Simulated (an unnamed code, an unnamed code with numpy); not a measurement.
## LiF (Griceite): Seebeck coefficient, 900 K against p-type doping, fitted and tested on a withheld row

System: LiF (Griceite), 1 Li and 1 F in the cell, space group Fm-3m. Cell as run: a = 2.848, b = 2.848, c = 2.848 Å, angles 60.0, 60.0, 60.0°, 2 atoms. From the study “LiF (Griceite): band edges, effective masses and transport”.

Method: DFT LDA, scalar-relativistic, plane waves, norm-conserving pseudopotentials (unnamed code). Settings shared by all rows: cutoff 1142.88 eV, Gaussian occupations. Semilocal functionals usually give gaps that are too small, and light masses that are too light along with them. The cell is held at the given size, where this functional leaves a pressure of -6.6 GPa; gaps, masses and elastic constants belong to that cell.

Boltzmann transport in rigid bands with a constant relaxation time, without phonon drag. Mean of the diagonal.

The table, with one value held back:

```
p-type doping (cm⁻³)  Seebeck coefficient, 900 K (μV/K)
            1.000e17                                  ?
            1.000e18                              973.8
            3.000e18                              879.1
            1.000e19                              775.3
            3.000e19                              680.7
            1.000e20                              577.0
            3.000e20                              482.5
            1.000e21                              379.2
```

Q: What Seebeck coefficient, 900 K should the row at p-type doping = 1.000e17 cm⁻³ hold? Fit a suitable law to the other rows.

**Law.** For a non-degenerate semiconductor the Seebeck coefficient moves by (k/e) ln 10 = 198 μV/K for each decade of carriers, a straight line in log10 n. Only rows with |S| over 200 μV/K (a picked bound, near the onset of degeneracy) and past any maximum of |S| are used. In symbols, S = c0 + c1 log10 n, with Seebeck coefficient, 900 K in μV/K.

**Fit.** Least squares on 7 rows: the means are 19.4901 for log10 n and 678.229 for the value; the sums about the means are Sxx = 7.00091 and Sxy = -1387.83. So c1 = Sxy/Sxx = -198.235 and c0 = 678.229 − c1 × 19.4901 = 4541.86.

```
p-type doping (cm⁻³)  log10 n  computed     fit  computed − fit
            1.000e18       18     973.8  973.63            0.17
            3.000e18   18.477     879.1  879.07            0.03
            1.000e19       19     775.3  775.39           -0.09
            3.000e19   19.477     680.7  680.84           -0.14
            1.000e20       20     577.0  577.16           -0.16
            3.000e20   20.477     482.5  482.60           -0.10
            1.000e21       21     379.2  378.92            0.28
```

The slope is -198 μV/K a decade, 100 % of the non-degenerate 198.

**Prediction.** At p-type doping = 1.000e17 cm⁻³, log10 n = 17, so the law predicts 1171.86 μV/K. The computed value is 1172.2 μV/K, 0.34 above the prediction (under 0.1 % of it). The row lies beyond the fitted rows, so this is an extrapolation. The miss is 2.2 times the rms residual of the fit, 0.16.

Measured cost of this study's runs, whether or not they are used above (unnamed code, LDA, LiF, 2 atoms, cutoff 1142.9 eV), all on 4 threads of Arm Neoverse V1, shared host:

| run | k-mesh | dense mesh | runs | wall time |
| --- | --- | --- | --- | --- |
| SCF | 8×8×8 | – | 1 | 0.45 s |
| SCF | 10×10×10 | – | 1 | 0.87 s |
| SCF, dense-mesh levels and bands, from a saved state | 10×10×10 | 22×22×22 | 1 | 3.1 s |
| SCF and states at listed k-points, from a saved state | 10×10×10 | – | 3 | 0.78 to 1.3 s each |

Each time is that of one step. Some steps read the files of earlier runs, which need not all be listed here.

[Launcher and loader lines and one remark on files are left out of these logs.]

[Logs are printed without paths, hosts, clocks, repeated set-up lines and the standing remarks that a program may print on its own settings, such as how far it seeks lower states.]

[Hosts, paths, dates, database ids (printed as entryN), source tags and the programs' standing remarks are cut or masked in the printed files.]
